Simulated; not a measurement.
## Moving the knobs of a GW run on CsGeCl3 (R3m)

Aim: change settings of a G0W0 run on CsGeCl3 (R3m) and see what moves.

Program: an electronic-structure code. Level of theory: G0W0 on PBE, plane waves, PAW. Results are calculated unless marked as measured.

**1. The structure**

It takes space group R3m (No. 160, trigonal). Conventional cell: a = 7.694 Å, b = 7.694 Å, c = 9.535 Å, α = 90.00°, β = 90.00°, γ = 120.00°. Nearest to Cs lie 12 Cl at 3.86 to 3.90 Å. Ge has 3 Cl at 2.37 Å nearest. Nearest to Cl lie 2 Ge at 2.37 to 3.10 Å and 4 Cs at 3.86 to 3.90 Å. Farther neighbours and most contacts between anions are not listed.

The cell and positions are those that the Materials Project relaxed with its own functionals (PBE, PBE+U or r2SCAN), kept fixed. Spin-orbit coupling is left out unless a step names it. The default PAW set here is soft_2. Its files were made with PBE.

**2. The base run: 4×4×4 mesh, 342 empty bands, screening to 95 eV**

G0W0 replaces the xc potential by the self-energy, built once from these orbitals. Only a window of levels is corrected, while the sums run over the empty bands that the input names.

input.yaml

```yaml
crystal:
  lattice:
    - [3.8468163907, 2.2209604787, 3.1783005336]
    - [-3.8468163907, 2.2209604787, 3.1783005336]
    - [0.0, -4.4419209574, 3.1783005336]
  atoms:
    - { symbol: Cs, position: [0.99840335, 0.99840335, 0.99840335] }
    - { symbol: Ge, position: [0.51553315, 0.51553315, 0.51553315] }
    - { symbol: Cl, position: [0.49671267, 0.49671267, 0.94863817] }
    - { symbol: Cl, position: [0.49671267, 0.94863817, 0.49671267] }
    - { symbol: Cl, position: [0.94863817, 0.49671267, 0.49671267] }
kpoints:
  mp_grid: { grid: [4, 4, 4] }
hamiltonian:
  xc: pbe
scf:
  occupations: { method: fixed }
gw:
  n_empty_bands: 342
  ecut_chi: 95.0
  qp_bands: [v2, c2]
  qp_kpoints: band_edges
  screening: { model: contour_deformation }
```

Launch:

```console
$ dft run input.yaml --threads 3 --pin off --max-ram 64512MiB --backend cuda --events-out ev --progress --plain --runs-dir out --devices 1 --max-vram 24GiB  # rebuilt from the run's record
```

Numbers of over 12 decimals in the logs are rounded to 6 here.

Log:

```text
GPUs: using 1 of 1 available (devices: 1).
Engine: dft, x86_64-unknown-linux-gnu
Pseudopotentials: kind: paw
Pseudopotential: Cs, paw, valence charge 9, recommended cutoff 420 eV (normal), Cs.paw
Pseudopotential: Ge, paw, valence charge 14, recommended cutoff 420 eV (normal), Ge.paw
Pseudopotential: Cl, paw, valence charge 7, recommended cutoff 420 eV (normal), Cl.paw
Functional definition: PBE
  parameter kappa = 0.804
  parameter beta = 0.066725
  exchange = pbe_x(kappa = kappa, mu = beta*pi^2/3)
  correlation = pbe_c(beta = beta)
device memory: the entry about to start is reckoned to put 1.1 GiB on a device that reports 66.0 GiB free (of which the cap on the GPU budget leaves the run 24.0 GiB)
GPU FFT provider: cuFFT
GPU libraries: cuBLAS 13.8.2, cuFFT 12.4.0, cuSOLVER 12.3.4
Crystal: 5 atoms, lattice volume = 162.925 Å³
Basis set: ecut = 420 eV, 3179 PW (Γ)
Bands: 27, of which v1, the nominal top of the filled ones, is band 22 counted from 1 (21 counted from 0)
Symmetry: 6 space group operations
Space group: R3m (ITA 160), of the structure as read, at distance tolerance 5.5e-5 Å
k-points: 13 of 64 (time reversal used)
Non-local potential: Cs, projectors of the file, l = 0: 3, l = 1: 2, l = 2: 2, l = 3: 2
Non-local potential: Ge, projectors of the file, l = 0: 2, l = 1: 2, l = 2: 3, l = 3: 1
Non-local potential: Cl, projectors of the file, l = 0: 2, l = 1: 2, l = 2: 2
PAW form: soft (Blöchl's): semilocal exchange-correlation on the pseudo side does not see the compensation charge
PAW one-centre angular grid: Cs, 194 points (default); XC on 64 Gauss nodes
PAW one-centre angular grid: Ge, 590 points (default); XC on 64 Gauss nodes
PAW one-centre angular grid: Cl, 110 points (default); XC on 64 Gauss nodes
Initial density: superposition of atomic densities (neutral atoms: chi_scale 0, normalization atom), corrected by the library's trained network
Initial wavefunctions: pseudopotential atomic-orbital guess
GPU buffer pool allocated for 64000 grid points (all kernels)
GPU transforms: local potential and band sums: pruned to the plane-wave sphere, on 40×40×40
Functional: x = pbe(κ = 0.804, μ = 0.219515), c = pbe(β = 0.066725)
SCF iter   1: F=—  HF=-13211.044367 eV  |F-HF|=—  |Δ(HF+E_count)|=         —  Δρ=8.82e-4  dr2=1.61e-3  ethr=1.77e-3  ⟨swp⟩=5.3  Hψ=1422  notcnv=0  defer=34
preconditioner: auto → Resta (q_TF=auto, 2.193 Å⁻¹)  ε∞=3.2  [insulator: Δε(μ)=2.110 eV  Ē_g=10.992 eV  n_scr=26 (ndim 8)  ℏωp=16.5 eV  f_vac=0.066  ε∞_Penn≈3.2]
SCF iter   2: F=—  HF=-13211.044269 eV  |F-HF|=—  |Δ(HF+E_count)|=   9.80e-5  Δρ=4.00e-4  dr2=2.09e-4  ethr=3.66e-6  ⟨swp⟩=3.2  Hψ=766  notcnv=0  defer=38
[...]
E_hartree    = 1739.551856
  E_xc         = -571.437891
  E_vxc        = -556.888109  (∫ρ·V_xc dr)
  E_paw        = -9058.189753  (= ΣΔE_a)
  E_vpaw       = -312.771133  (= ΣTr[D̂ρ^β])
  E_aug_tail   = 0.000586  (compensation charges beyond the density's cutoff)
  E_ewald      = -2379.415687
  E_smearing   = -0.000000  (= −TS)
  E_closure    = -0.000000  (closes the sum)
  Σ components = -13211.044462   (vs F -13211.044462, Δ=0.00e0)
--- Band table (eV; the first three rows and the last of 13) ---
  k-point 0: bands = [... 18 lower, 1.1262, 1.2266, 1.2266, 1.4335, 7.3752, 8.1260, 8.1260, 8.7596, ... 1 higher]
  k-point 1: bands = [... 18 lower, 1.0499, 1.1152, 1.1863, 1.6920, 7.8568, 8.1525, 8.5123, 8.6132, ... 1 higher]
  k-point 2: bands = [... 18 lower, 0.9986, 1.1019, 1.1234, 2.2043, 6.7022, 8.6095, 9.0014, 9.0695, ... 1 higher]
  k-point 12: bands = [... 18 lower, 1.4860, 1.4860, 1.5475, 3.7940, 5.8986, 5.8986, 5.9308, 9.1730, ... 1 higher]
--- G₀W₀: contour deformation, 6 samples at zero and on the imaginary axis and 2 off it, 64 q-points, 342 empty bands' worth ---
  eigenvalues of the whole cell's RPA ε∞ on this k-mesh (on a slab, of 1 + 4πα/V) = 3.7008, 3.8232, 3.8232; static W/v taken at q = 0 is 0.264427
  bands read: the sum over 364 bands ends inside a degenerate multiplet in 1 slot, whose members it reads at an even weight; the widest, k=12: bands 364 to 365 (counted from 1) at 1/2 each
  gw.qp_kpoints: band_edges: 6 of 13 stored k-points solved, in 1 pass; an edge of the gap read off the rows below is read off those points alone
    valence top: of the k-points left out ik 4 came nearest to being solved in a further pass, in band 22 (counted from 1, as in the quasiparticle table): it holds the edge there only if its correction is more favourable than any solved in that band by at least 1.284 eV; those differ by 0.378 eV
    conduction bottom: of the k-points left out ik 4 came nearest to being solved in a further pass, in band 23 (counted from 1, as in the quasiparticle table): it holds the edge there only if its correction is more favourable than any solved in that band by at least 0.383 eV; those differ by 0.311 eV
    ik  band        ε_KS         Σx   Σc(E_QP)       V_xc       Z   E_QP_lin       E_QP  E_QP is
     0    21      1.2266   -20.8286     3.1404   -16.5183  0.7460     0.0191     0.0567  root
     0    22      1.4335   -20.1553     2.8624   -16.2180  0.7428     0.3246     0.3586  root
     0    23      7.3752    -4.1007    -3.3485    -7.8690  0.8315     7.7978     7.7950  root
     0    24      8.1260    -3.6941    -3.2911    -7.5459  0.8323     8.6918     8.6867  root
     6    21      1.5104   -21.0242     3.1740   -16.6714  0.7469     0.2946     0.3316  root
     6    22      3.0438   -18.8305     1.4523   -16.6140  0.7659     2.2688     2.2796  root
     6    23      6.2732    -8.4932    -3.5093   -12.7337  0.7892     7.0142     7.0044  root
     6    24      6.3520    -8.3873    -3.5278   -12.6165  0.7851     7.0625     7.0533  root
[...]
12    21      1.5475   -21.0914     3.1755   -16.7392  0.7471     0.3341     0.3708  root
    12    22      3.7940   -18.3348     1.0453   -16.5928  0.7723     3.0899     3.0973  root
    12    23      5.8986    -7.8371    -3.4011   -11.8750  0.7925     6.5422     6.5354  root
    12    24      5.8986    -7.8371    -3.4011   -11.8750  0.7925     6.5422     6.5354  root
[key lines of the parts left out:]
SCF converged after 6 iterations
Free energy (F): -13211.044462 eV
Fermi energy:    3.794029 eV
```

Wall time 12 s (1 × NVIDIA H100 80GB HBM3 (shared by 3 runs) with 3 threads of AMD EPYC 7R13 (Zen 3), shared host); peak memory 1.7 GiB; 18 s of CPU time.

This step gave:

| Item | Value |
| --- | --- |
| bands summed | 364 |
| RPA ε∞ on this mesh (eigenvalues) | 3.701, 3.823, 3.823 |
| plane waves in the screening matrix | 347 |
| q-points in the mesh | 64 |
| G0W0 gap on the mesh | 3.438 eV |
| k of the valence top | -0.5, -0.5, -0.5 |
| k of the conduction bottom | -0.5, -0.5, -0.5 |
| starting gap on the mesh | 2.105 eV |
| Z at the valence top | 0.7723 |
| Z at the conduction bottom | 0.7925 |
| least direct G0W0 gap on the computed points | 3.438 eV |

The gap on the mesh goes from 2.10 eV to 3.44 eV, a correction of +1.33 eV. Between the two edge states, bare exchange in place of the xc potential would open the gap by 5.78 eV, and correlation takes back 4.45 eV.

**3. Variant: coarser q mesh**

input.yaml: that of step 2 with these lines changed.

```diff
@@ -12,3 +12,3 @@
 kpoints:
-  mp_grid: { grid: [4, 4, 4] }
+  mp_grid: { grid: [2, 2, 2] }
 hamiltonian:
@@ -18,4 +18,4 @@
 gw:
-  n_empty_bands: 342
-  ecut_chi: 95.0
+  n_empty_bands: 369
+  ecut_chi: 100
   qp_bands: [v2, c2]
@@ -23 +23,2 @@
   screening: { model: contour_deformation }
+  q_mesh: [1, 1, 1]
```

Log:

```text
GPUs: using 1 of 1 available (devices: 1).
[...]
concurrent solve slots: 2 of 3 are kept, ahead of what memory takes: no pass of the eigensolver takes more rounds on 2
[...]
GPU FFT provider: cuFFT
GPU libraries: cuBLAS 13.8.2, cuFFT 12.4.0, cuSOLVER 12.3.4
Crystal: 5 atoms, lattice volume = 162.925 Å³
Basis set: ecut = 420 eV, 3179 PW (Γ)
Bands: 27, of which v1, the nominal top of the filled ones, is band 22 counted from 1 (21 counted from 0)
[... 1 set-up line as in the run before ...]
[...]
k-points: 4 of 8
[...]
GPU buffer pool allocated for 64000 grid points (all kernels)
[...]
SCF iter   1: F=—  HF=-13210.682551 eV  |F-HF|=—  |Δ(HF+E_count)|=         —  Δρ=3.14e-3  dr2=1.41e-2  ethr=1.77e-3  ⟨swp⟩=5.5  Hψ=431  notcnv=0  defer=10
[...]
SCF iter   7: F=-13210.678624 eV  HF=-13210.678624 eV  |F-HF|=8.81e-9  |Δ(HF+E_count)|=   1.14e-7  Δρ=2.02e-6  dr2=1.15e-8  ethr=2.27e-10  ⟨swp⟩=10.8  Hψ=480  notcnv=0
SCF 1 converged in 7 iterations: F = -13210.678624 eV  dr2 = 1.15e-8
[...]
NSCF: frozen V_eff on 4 k-points
[...]
G₀W₀ screening: q 1/1
[... further progress lines ...]
[...]
SCF converged after 7 iterations
Free energy (F): -13210.678624 eV
[...]
Internal energy: -13210.678624 eV  (E = F + TS)
E sigma→0 (E₀):  -13210.678624 eV
Fermi energy:    3.820718 eV
[...]
--- Band table (eV) ---
  k-point 0: bands = [... 18 lower, 1.1566, 1.2594, 1.2594, 1.4676, 7.3826, 8.1314, 8.1314, 8.7656, ... 1 higher]
  k-point 1: bands = [... 18 lower, 1.0297, 1.1324, 1.1543, 2.2347, 6.7124, 8.6187, 9.0103, 9.0809, ... 1 higher]
  k-point 2: bands = [... 18 lower, 1.0789, 1.0919, 1.5433, 3.0719, 6.2824, 6.3630, 8.7800, 9.3683, ... 1 higher]
  k-point 3: bands = [... 18 lower, 1.5194, 1.5194, 1.5800, 3.8207, 5.9094, 5.9094, 5.9393, 9.1778, ... 1 higher]
[...]
0    21      1.2594   -21.4160     3.9979   -16.5096  0.6927     0.3086     0.3509  root
     0    22      1.4676   -20.8168     3.7086   -16.2114  0.6978     0.5306     0.5709  root
     0    23      7.3826    -3.5139    -4.3659    -7.8735  0.7420     7.3763     7.3763  root
     0    24      8.1314    -3.1843    -4.3170    -7.5458  0.7414     8.1760     8.1760  root
     1    21      1.1543   -20.8097     3.9220   -15.9873  0.6935     0.2120     0.2539  root
     1    22      2.2347   -20.7204     3.4638   -16.3242  0.7020     1.2586     1.3024  root
     1    23      6.7124    -7.6025    -4.9402   -13.2109  0.7167     7.4012     7.3807  root
     1    24      8.6187    -4.5383    -4.3355    -8.9383  0.7380     8.6833     8.6831  root
[...]
3    21      1.5800   -21.7094     4.0573   -16.7284  0.6913     0.6126     0.6564  root
     3    22      3.8207   -20.6897     3.1543   -16.6041  0.7016     2.8465     2.8895  root
     3    23      5.9094    -6.4775    -4.8120   -11.8516  0.7192     6.4852     6.4714  root
     3    24      5.9094    -6.4775    -4.8120   -11.8516  0.7192     6.4852     6.4714  root
```

Run time: 4.2 s. Hardware: 1 × NVIDIA H100 80GB HBM3 (shared by 3 runs) with 3 threads; peak memory 1.2 GiB; 5.1 s of CPU time.

Against the base:

| setting | base | variant |
| --- | --- | --- |
| mesh | 4×4×4 | 2×2×2 |
| empty bands | 342 | 369 |
| screening cutoff (eV) | 95.0 | 100 |
| q mesh | - | [1, 1, 1] |

| quantity | variant | base |
| --- | --- | --- |
| starting gap on the mesh | 2.089 | 2.105 |
| G0W0 gap on the mesh | 3.582 | 3.438 |
| least direct G0W0 gap on the computed points | 3.582 | 3.438 |
| Z at the valence top | 0.702 | 0.772 |
| Z at the conduction bottom | 0.719 | 0.792 |

**4. Outcome**

| Property | Result |
| --- | --- |
| base | 3.44 eV, 12 s |
| coarser q mesh | 3.58 eV, 4.2 s |

In words: Coarser q mesh: the gap moves by +0.14 eV and the time by a factor of 0.36; such settings are too crude to quote. The variant differs from the base in mesh, empty bands, screening cutoff and q mesh together, so the change can't be laid to one of them. All runs here use a coarse mesh and modest cutoffs; they test settings and are not final values. The many-body steps are scalar-relativistic: spin-orbit coupling is not in them.

[Paths, hosts, dates, memory and timing lines, banners, echoed tables and standing remarks are left out of the program output.]

[Logs are printed without paths, hosts, clocks, repeated set-up lines and the standing remarks that a program may print on its own settings, such as how far it seeks lower states.]

[Runs of the session that timed out or met a known fault of the program may be left out.]

[Cells called generated may have been cut or substituted from an entry of the Crystallography Open Database or the Materials Project.]

[Hosts, paths, dates, database ids (printed as entryN), source tags and the programs' standing remarks are cut or masked in the printed files.]
